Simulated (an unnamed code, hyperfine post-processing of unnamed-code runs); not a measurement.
# Reading the 7Li spectrum of LiMnPO4

Calculated values: DFT, r2SCAN, plane-wave PAW, default files (PAW set soft_2), collinear spin, scalar-relativistic (unnamed code), contact and point-dipole shifts scaled to 320 K with Θ = 0 K (a pure Curie law); spin-only moments, above the ordering temperature.

```cif
data_structure
_symmetry_space_group_name_H-M 'P 1'
_symmetry_Int_Tables_number 1
_cell_length_a 5.6966
_cell_length_b 6.3334
_cell_length_c 9.3207
_cell_angle_alpha 76.755
_cell_angle_beta 84.480
_cell_angle_gamma 75.060
_cell_volume 316.02
loop_
_atom_site_label
_atom_site_type_symbol
_atom_site_fract_x
_atom_site_fract_y
_atom_site_fract_z
_atom_site_occupancy
Mn1 Mn 0.26450 0.66583 0.08690 1
Mn2 Mn 0.84859 0.42931 0.30403 1
Mn3 Mn 0.15141 0.57069 0.69597 1
Mn4 Mn 0.73550 0.33417 0.91310 1
P5 P 0.79612 0.80917 0.94646 1
P6 P 0.67235 0.68347 0.57504 1
P7 P 0.32765 0.31653 0.42496 1
P8 P 0.20388 0.19083 0.05354 1
O9 O 0.41371 0.77336 0.63713 1
O10 O 0.21232 0.55625 0.33577 1
O11 O 0.58629 0.22664 0.36287 1
O12 O 0.65119 0.68391 0.40983 1
O13 O 0.34881 0.31609 0.59017 1
O14 O 0.15180 0.17379 0.41048 1
O15 O 0.78768 0.44375 0.66423 1
O16 O 0.84820 0.82621 0.58952 1
O17 O 0.69279 0.04433 0.85130 1
O18 O 0.15217 0.18460 0.89519 1
O19 O 0.39039 0.33063 0.05414 1
O20 O 0.60961 0.66937 0.94586 1
O21 O 0.30721 0.95567 0.14870 1
O22 O 0.84783 0.81540 0.10481 1
O23 O 0.95136 0.30092 0.11650 1
O24 O 0.04864 0.69908 0.88350 1
Li25 Li 0.63816 0.97685 0.24309 1
Li26 Li 0.23938 0.85720 0.37525 1
Li27 Li 0.76062 0.14280 0.62475 1
Li28 Li 0.36184 0.02315 0.75691 1
```

7Li MAS at 4.7 T (77.8 MHz), 60 kHz, 320 K; contact and dipolar shift alone, no orbital or quadrupolar part; lines under 1.5 % of the strongest are left out. Lines of the NMR spectrum (strongest = 100):

```csv
position (ppm),intensity
-1396.1,6.9
-1358.5,4.1
-624.7,23
-587.0,43
146.7,100
184.4,82
918.2,30
955.9,22
1689.6,4.1
1727.3,12
2498.7,1.7
```

Q: Find the isotropic shifts among the lines and assign them to the Li sites.

Sidebands are spaced by 771 ppm (the spinning rate over the resonance of 77.8 MHz). An isotropic line need not be the tallest: it is the area-weighted centre of its own family of sidebands, and the one that stays put when the rate is changed. Isotropic shifts: 184 ppm for atom 25 and the 1 atom equivalent to it (4 Mn through links of 88 to 133° (5)), reduced anisotropy 1682 ppm; 147 ppm for atom 26 and the 1 atom equivalent to it (5 Mn through links of 83° (1), 94 to 98° (2) and 122 to 130° (3)), reduced anisotropy -1322 ppm. The families' total areas stand as 1:1; where areas are equal the match rests on the calculation.

Measured cost: 2.3 min on 4 threads of Arm Neoverse V2, shared host (unnamed code, SCF and fields at the nuclei, r2SCAN, spin-polarised, LiMnPO4, 28 atoms, k-mesh 4×4×3, cutoff 500 eV).

[Logs are printed without paths, hosts, clocks, repeated set-up lines and the standing remarks that a program may print on its own settings, such as how far it seeks lower states.]

[Hosts, paths, dates, database ids (printed as entryN), source tags and the programs' standing remarks are cut or masked in the printed files.]
